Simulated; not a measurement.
**λ, α²F and ρ(T) of Ta2CS2 (R-3m)**

Question: is the lattice of Ta2CS2 (R-3m) stable, and if so, what are its coupling constant and resistivity?

Program: an electronic-structure code. Level of theory: DFT PBEsol, scalar-relativistic, plane waves, PAW. Results are calculated unless marked as measured.

### Step 1. Set-up

It takes space group R-3m (No. 166, trigonal). The conventional cell has a = 3.288 Å, b = 3.288 Å, c = 26.594 Å, α = 90.00°, β = 90.00°, γ = 120.00°. Ta has 3 C at 2.24 Å and 3 S at 2.48 Å nearest. C has 6 Ta at 2.24 Å nearest. S has 3 Ta at 2.48 Å nearest. Farther neighbours and most contacts between anions are not listed.

### Step 2. Relaxation

Lattice constant and positions set the bands and the force constants, so the cell is relaxed first.

input.yaml

```yaml
crystal:
  lattice:
    - [1.6439214116, 0.9491184695, 8.8648182463]
    - [-1.6439214116, 0.9491184695, 8.8648182463]
    - [0.0, -1.8982369391, 8.8648182463]
  atoms:
    - { symbol: Ta, position: [0.6221631, 0.6221631, 0.6221631] }
    - { symbol: Ta, position: [0.3778369, 0.3778369, 0.3778369] }
    - { symbol: C, position: [0.0, 0.0, 0.0] }
    - { symbol: S, position: [0.77142196, 0.77142196, 0.77142196] }
    - { symbol: S, position: [0.22857804, 0.22857804, 0.22857804] }
kpoints:
  mp_grid: { grid: [9, 9, 9] }
hamiltonian:
  xc: pbesol
scf:
  occupations: { method: gaussian, width: 0.1 }
output:
  forces: true
  stress: true
  eigenvalues: true
relax:
  adjacent_minimum: "off"
  f_tol: 0.005
  max_steps: 80
  cell: { stress_tol: 0.05 }
```

Command:

```sh
$ dft run input.yaml --threads 16 --pin off --max-ram 61440MiB --backend cuda --events-out ev --progress --plain --runs-dir out
```

Numbers of over 12 decimals in the logs are rounded to 6 here.

Log:

```text
basis.fft_grid_basis auto: the FFT boxes are laid along the combinations [[1, 0, -1], [0, 1, -1], [0, 0, 1]] of the cell's own vectors, 3.288, 3.288 and 9.066 Å long. The dense box has 24×24×64 points. Along the cell's own vectors, as sized, it would have 64×64×64, 7.11 times as many. Of the 12 symmetry operations that the crystal satisfies within crystal.symmetry.tolerance (time reversal apart; of a slab, those that [...]
Engine: dft, aarch64-unknown-linux-gnu
Pseudopotentials: kind: paw
Pseudopotential: Ta, paw, valence charge 13, recommended cutoff 420 eV (normal), Ta.paw
Pseudopotential: C, paw, valence charge 4, recommended cutoff 420 eV (normal), C.paw
Pseudopotential: S, paw, valence charge 6, recommended cutoff 420 eV (normal), S.paw
Functional definition: PBEsol
  exchange = pbesol_x
  correlation = pbesol_c
[...]
Crystal: 5 atoms, lattice volume = 82.989 Å³
Basis set: ecut = 420 eV, 1631 PW (Γ), FFT grids on a1−a3, a2−a3, a3, exchange–correlation on 48×48×128 points (8 copies of the dense FFT grid, shifted against one another)
Bands: 26, of which v1, the nominal top of the filled ones, is band 21 counted from 1 (20 counted from 0)
Symmetry: 12 space group operations
Space group: R-3m (ITA 166), of the structure as read, at distance tolerance 4.4e-5 Å
k-points: 85 of 729
Non-local potential: Ta, projectors of the file, l = 0: 3, l = 1: 2, l = 2: 2, l = 3: 1
Non-local potential: C, projectors of the file, l = 0: 2, l = 1: 2, l = 2: 1
Non-local potential: S, projectors of the file, l = 0: 2, l = 1: 2, l = 2: 2
PAW form: soft (Blöchl's): semilocal exchange-correlation on the pseudo side does not see the compensation charge
PAW frozen core: Ta, regenerated for the run's functional, and the local potential with it (the file was generated under x = pbe(κ = 0.804, μ = 0.219515), c = pbe(β = 0.066725))
PAW frozen core: C, regenerated for the run's functional, and the local potential with it (the file was generated under x = pbe(κ = 0.804, μ = 0.219515), c = pbe(β = 0.066725))
PAW frozen core: S, regenerated for the run's functional, and the local potential with it (the file was generated under x = pbe(κ = 0.804, μ = 0.219515), c = pbe(β = 0.066725))
PAW one-centre angular grid: Ta, 590 points (default); XC on 64 Gauss nodes
PAW one-centre angular grid: C, 110 points (default); XC on 64 Gauss nodes
PAW one-centre angular grid: S, 110 points (default); XC on 64 Gauss nodes
Initial density: superposition of atomic densities (neutral atoms: chi_scale 0, normalization atom), corrected by the library's trained network
Initial wavefunctions: pseudopotential atomic-orbital guess
[...]
Functional: x = pbesol(κ = 0.804, μ = 0.123457), c = pbesol(β = 0.046)
SCF iter   1: F=—  HF=-21634.547138 eV  |F-HF|=—  |Δ(HF+E_count)|=         —  Δρ=9.24e-3  dr2=3.59e-1  ethr=1.77e-3  ⟨swp⟩=6.5  Hψ=10826  notcnv=0
preconditioner: auto → LDOS  [metal: Δε(μ)=0.058 eV  Ē_g=7.938 eV  σ=0.100 eV  W_gap=0.32  n_scr=24 (ndim 8)  ℏωp=20.8 eV  f_vac=0.036  D(μ)=1.61/eV (n_scr^D=4)  β→1.0]
SCF iter   2: F=—  HF=-21634.515358 eV  |F-HF|=—  |Δ(HF+E_count)|=   3.18e-2  Δρ=5.32e-3  dr2=6.48e-2  ethr=8.54e-4  ⟨swp⟩=3.0  Hψ=3821  notcnv=0
[...]
SCF iter   6: F=-21634.503650 eV  HF=-21634.503650 eV  |F-HF|=2.93e-9  |Δ(HF+E_count)|=   1.99e-8  Δρ=8.94e-6  dr2=3.77e-8  ethr=2.38e-10  ⟨swp⟩=6.2  Hψ=14141  notcnv=0
SCF 1 converged in 6 iterations: F = -21634.503650 eV  dr2 = 3.77e-8
  greatest PAW one-centre occupation: 1.000 electrons in one spin orbital (limit 2), on the Ta atom at site 1 (counted from 0), in its partial waves of l = 0
relax step   1: F+E_penalty+E_count = -21634.50365030 eV  Δ(F+E_penalty+E_count) = +0.000e0 eV  max|allowed force component| = 3.440e-1 eV/Å  Δτ_max = 0.0000 Å  P = -3.705 GPa  Ω = 82.989 Å³  (6 SCF iters, dr2 threshold 1.00e-7 eV, accepted)
[...]
SCF 2 converged in 6 iterations: F = -21634.499203 eV  dr2 = 1.44e-7
[...]
SCF 3 converged in 9 iterations: F = -21634.537234 eV  dr2 = 2.08e-12
[...]
SCF 4 converged in 5 iterations: F = -21634.538650 eV  dr2 = 7.19e-8
[...]
SCF 5 converged in 5 iterations: F = -21634.538851 eV  dr2 = 1.30e-8
[...]
SCF 6 converged in 4 iterations: F = -21634.539172 eV  dr2 = 4.19e-8
[...]
SCF 7 converged in 4 iterations: F = -21634.539183 eV  dr2 = 2.65e-9
[...]
SCF iter   5: F=-21634.537397 eV  HF=-21634.537397 eV  |F-HF|=2.91e-11  |Δ(HF+E_count)|=  1.56e-10  Δρ=1.30e-7  dr2=3.15e-11  ethr=1.00e-12  ⟨swp⟩=5.2  Hψ=13147  notcnv=0
SCF 8 converged in 5 iterations: F = -21634.537397 eV  dr2 = 3.15e-11
relax step   8: F+E_penalty+E_count = -21634.53739746 eV  Δ(F+E_penalty+E_count) = +1.785e-3 eV  max|allowed force component| = 1.158e-3 eV/Å  Δτ_max = 0.0000 Å  P = -0.031 GPa  Ω = 79.162 Å³  stress off target by 3.90e-2 GPa  SCF on the basis re-selected at this cell (its energy is not comparable with the rows above)  (5 SCF iters)
basis re-selected at this cell: Δ(F+E_penalty+E_count) = +1.785e-3 eV, ΔP = -0.031 GPa vs the last step (what re-selecting the basis moved, of the pressure what is left beyond the Pulay correction that the steps carried, after the strain that the cell walked since its last selection, with what the two solves' SCF thresholds leave and, on support functions, any second-order correction that the steps lacked; it is no measure of the basis error at this ecutwfc). The dense FFT grid was sized anew with the basis: this SCF ran on 24×24×60 points, the steps before it on 24×24×64, so part of this shift can come from that change (see relax.cell in the input reference). [rest of the remark cut]
SCF converged after 5 iterations
Free energy (F): -21634.537397 eV
Harris-Foulkes:  -21634.537397 eV  (|F-HF|=2.91e-11)
Internal energy: -21634.530936 eV  (E = F + TS)
E sigma→0 (E₀):  -21634.534167 eV
Entropy (-TS):   -0.006462 eV (-1.292 meV/atom)
Fermi energy:    12.855604 eV
--- Per-component energies (eV) ---
  E_band       = -304.515362
  E_kinetic    = 1037.414640
  E_local      = -3224.948756  (includes V_loc(G=0)·N_el)
  E_nonlocal   = 118.454025
  E_hartree    = 1328.774947
  E_xc         = -676.615072
  E_vxc        = -645.183947  (∫ρ·V_xc dr)
  E_paw        = -17808.994868  (= ΣΔE_a)
  E_vpaw       = -247.801734  (= ΣTr[D̂ρ^β])
  E_aug_tail   = 0.000284  (compensation charges beyond the density's cutoff)
  E_ewald      = -2409.188429
  E_core_change = 0.572292  (= ΣΔE_core)
  E_smearing   = -0.006462  (= −TS)
  E_closure    = -0.000000  (closes the sum)
  Σ components = -21634.537397   (vs F -21634.537397, Δ=0.00e0)
--- Forces (eV/Å), atoms counted from 1 ---
  atom   1  Ta    -0.00000000     0.00000000    -0.00115834
  atom   2  Ta     0.00000000    -0.00000000     0.00115834
  atom   3  C      0.00000000     0.00000000     0.00000000
  atom   4  S      0.00000000     0.00000000    -0.00026430
  atom   5  S      0.00000000    -0.00000000     0.00026430
  max |Σ_I F_I| component: 6.94e-18 eV/Å
--- Stress (GPa, compression-positive) ---
       -0.026942       0.000000       0.000000
        0.000000      -0.026942       0.000000
        0.000000       0.000000      -0.038979
  P = ⅓ Tr σ = -0.0310 GPa (-0.310 kbar)
--- Band table (eV; the first three rows and the last of 85) ---
  k-point 0: bands = [... 17 lower, 11.6969, 12.1643, 12.1643, 12.5906, 12.7503, 12.7503, 14.7562, 14.7562, ... 1 higher]
  k-point 1: bands = [... 17 lower, 11.0142, 11.5231, 11.7351, 12.1858, 13.2173, 13.3085, 14.7437, 15.0970, ... 1 higher]
  k-point 2: bands = [... 17 lower, 10.5607, 10.8906, 11.1864, 11.6038, 13.6573, 13.8557, 14.8132, 15.9472, ... 1 higher]
  k-point 84: bands = [... 17 lower, 10.7462, 11.0863, 11.5018, 12.3144, 13.2258, 13.7797, 14.7338, 15.0873, ... 1 higher]
--- Relaxed structure (7 steps of the walk, 6 accepted, 1 SCFs on fresh bases) ---
  F+E_penalty+E_count = -21634.53739746 eV   max|allowed force component| = 1.158e-3 eV/Å   (the final SCF, on the basis selected at the relaxed cell)
  cell:  # Å, volume = 79.1621 Å³
    - [1.625154, 0.938283, 8.652421]
    - [-1.625154, 0.938283, 8.652421]
    - [0, -1.876566, 8.652421]
  atoms:
    - { symbol: Ta, position: [0.621280, 0.621280, 0.621280] }
    - { symbol: Ta, position: [0.378720, 0.378720, 0.378720] }
    - { symbol: C, position: [2.0220917587414868e-19, 2.022091758741486e-19, 2.022091758688223e-19] }
    - { symbol: S, position: [0.774401, 0.774401, 0.774401] }
    - { symbol: S, position: [0.225599, 0.225599, 0.225599] }
```

Wall time 7.6 s (1 × NVIDIA GB200 with 16 threads of Arm Neoverse V2, shared host); peak memory 1.1 GiB.

Step by step:

| step | energy less that of the first step (eV) | largest force component (eV/Å) | pressure (GPa) | volume (Å³) |
| --- | --- | --- | --- | --- |
| 1 | 0.0000 | 0.3440 | -3.71 | 82.99 |
| 2 | 0.0044 | 0.1285 | 2.61 | 77.66 |
| 3 | -0.0336 | 0.0930 | 0.06 | 80.15 |
| 4 | -0.0350 | 0.0188 | -0.04 | 79.50 |
| 5 | -0.0352 | 0.0636 | 0.34 | 79.19 |
| 6 | -0.0355 | 0.0081 | 0.03 | 79.17 |
| 7 | -0.0355 | 0.0009 | 0.00 | 79.16 |
| 8* | -0.0337 | 0.0012 | -0.03 | 79.16 |

Relaxation steps marked * repeat the geometry before them on a plane-wave basis chosen anew for their cell, so energy and pressure can jump there. Relaxation step 2 was tried and not accepted.

Forces are held to the 12 operations that the run works with; a distortion that breaks them can't arise in this run.

| conventional cell, symmetrised | before | after | change |
| --- | --- | --- | --- |
| a (Å) | 3.288 | 3.250 | -1.1 % |
| b (Å) | 3.288 | 3.250 | -1.1 % |
| c (Å) | 26.594 | 25.957 | -2.4 % |
| volume (Å³/atom) | 16.60 | 15.83 | -4.6 % |

The atoms that moved most (Å, as changes of fractional coordinates times the final cell):

| atom | dx | dy | dz | length |
| --- | --- | --- | --- | --- |
| S5 | 0.000 | 0.000 | -0.077 | 0.077 |
| S4 | 0.000 | 0.000 | 0.077 | 0.077 |
| Ta1 | 0.000 | 0.000 | -0.023 | 0.023 |
| Ta2 | 0.000 | 0.000 | 0.023 | 0.023 |

Numbers from this step:

| Quantity | Value |
| --- | --- |
| pressure | -0.03095 GPa |
| volume per atom | 15.83 Å³/atom |
| metallic on mesh | yes |
| gap on the k-mesh | 0 eV |

The largest force is now 0.0012 eV/Å and the largest stress component 0.039 GPa.

### Step 3. Tight relaxation

Phonons are second derivatives about the minimum, so the remaining forces must be small: the thresholds are tightened.

input.yaml

```yaml
crystal:
  lattice:
    - [1.6251538137, 0.9382829918, 8.6524209196]
    - [-1.6251538137, 0.9382829918, 8.6524209196]
    - [0.0, -1.8765659836, 8.6524209196]
  atoms:
    - { symbol: Ta, position: [0.6212799796, 0.6212799796, 0.6212799796] }
    - { symbol: Ta, position: [0.3787200204, 0.3787200204, 0.3787200204] }
    - { symbol: C, position: [0.0, 0.0, 0.0] }
    - { symbol: S, position: [0.7744008283, 0.7744008283, 0.7744008283] }
    - { symbol: S, position: [0.2255991717, 0.2255991717, 0.2255991717] }
kpoints:
  mp_grid: { grid: [9, 9, 9] }
hamiltonian:
  xc: pbesol
scf:
  occupations: { method: methfessel_paxton, width: 0.2 }
output:
  forces: true
  stress: true
  eigenvalues: true
relax:
  adjacent_minimum: "off"
  f_tol: 0.001
  max_steps: 60
  cell: { stress_tol: 0.01 }
```

Log:

```text
[the first part of the log is left out]
  E_core_change = 0.572292  (= ΣΔE_core)
  E_smearing   = -0.000074  (= −TS)
  E_closure    = -0.000000  (closes the sum)
  Σ components = -21634.534257   (vs F -21634.534257, Δ=0.00e0)
--- Forces (eV/Å), atoms counted from 1 ---
  atom   1  Ta     0.00000000     0.00000000    -0.00005660
  atom   2  Ta     0.00000000    -0.00000000     0.00005660
  atom   3  C      0.00000000     0.00000000    -0.00000000
  atom   4  S     -0.00000000    -0.00000000     0.00004807
[...]
--- Band table (eV; the first three rows and the last of 85) ---
[...]
--- Relaxed structure (6 steps of the walk, 4 accepted, 2 SCFs on fresh bases) ---
[...]
cell:  # Å, volume = 79.0702 Å³
    - [1.624956, 0.938169, 8.644486]
    - [-1.624956, 0.938169, 8.644486]
    - [0, -1.876337, 8.644486]
  atoms:
    - { symbol: Ta, position: [0.621238, 0.621238, 0.621238] }
    - { symbol: Ta, position: [0.378762, 0.378762, 0.378762] }
    - { symbol: C, position: [0, 0, 0] }
    - { symbol: S, position: [0.774508, 0.774508, 0.774508] }
    - { symbol: S, position: [0.225492, 0.225492, 0.225492] }
[key lines of the parts left out:]
P = ⅓ Tr σ = -0.0001 GPa (-0.001 kbar)
```

Run time: 7.2 s. Hardware: 1 × NVIDIA GB200 with 16 threads; peak memory 1.1 GiB; 19 s of CPU time.

Little changed from the start: no atom moved by 0.005 Å and no cell edge by 0.1 %.

Numbers from this step:

```
pressure        : -8.68e-5 GPa
volume per atom : 15.81 Å³/atom
```

The largest force is now 5.7e-5 eV/Å and the largest stress component 0.0012 GPa, small enough for phonons.

(Part 1 of 3 ends here.)

[Logs are printed without paths, hosts, clocks, repeated set-up lines and the standing remarks that a program may print on its own settings, such as how far it seeks lower states.]

[Hosts, paths, dates, database ids (printed as entryN), source tags and the programs' standing remarks are cut or masked in the printed files.]
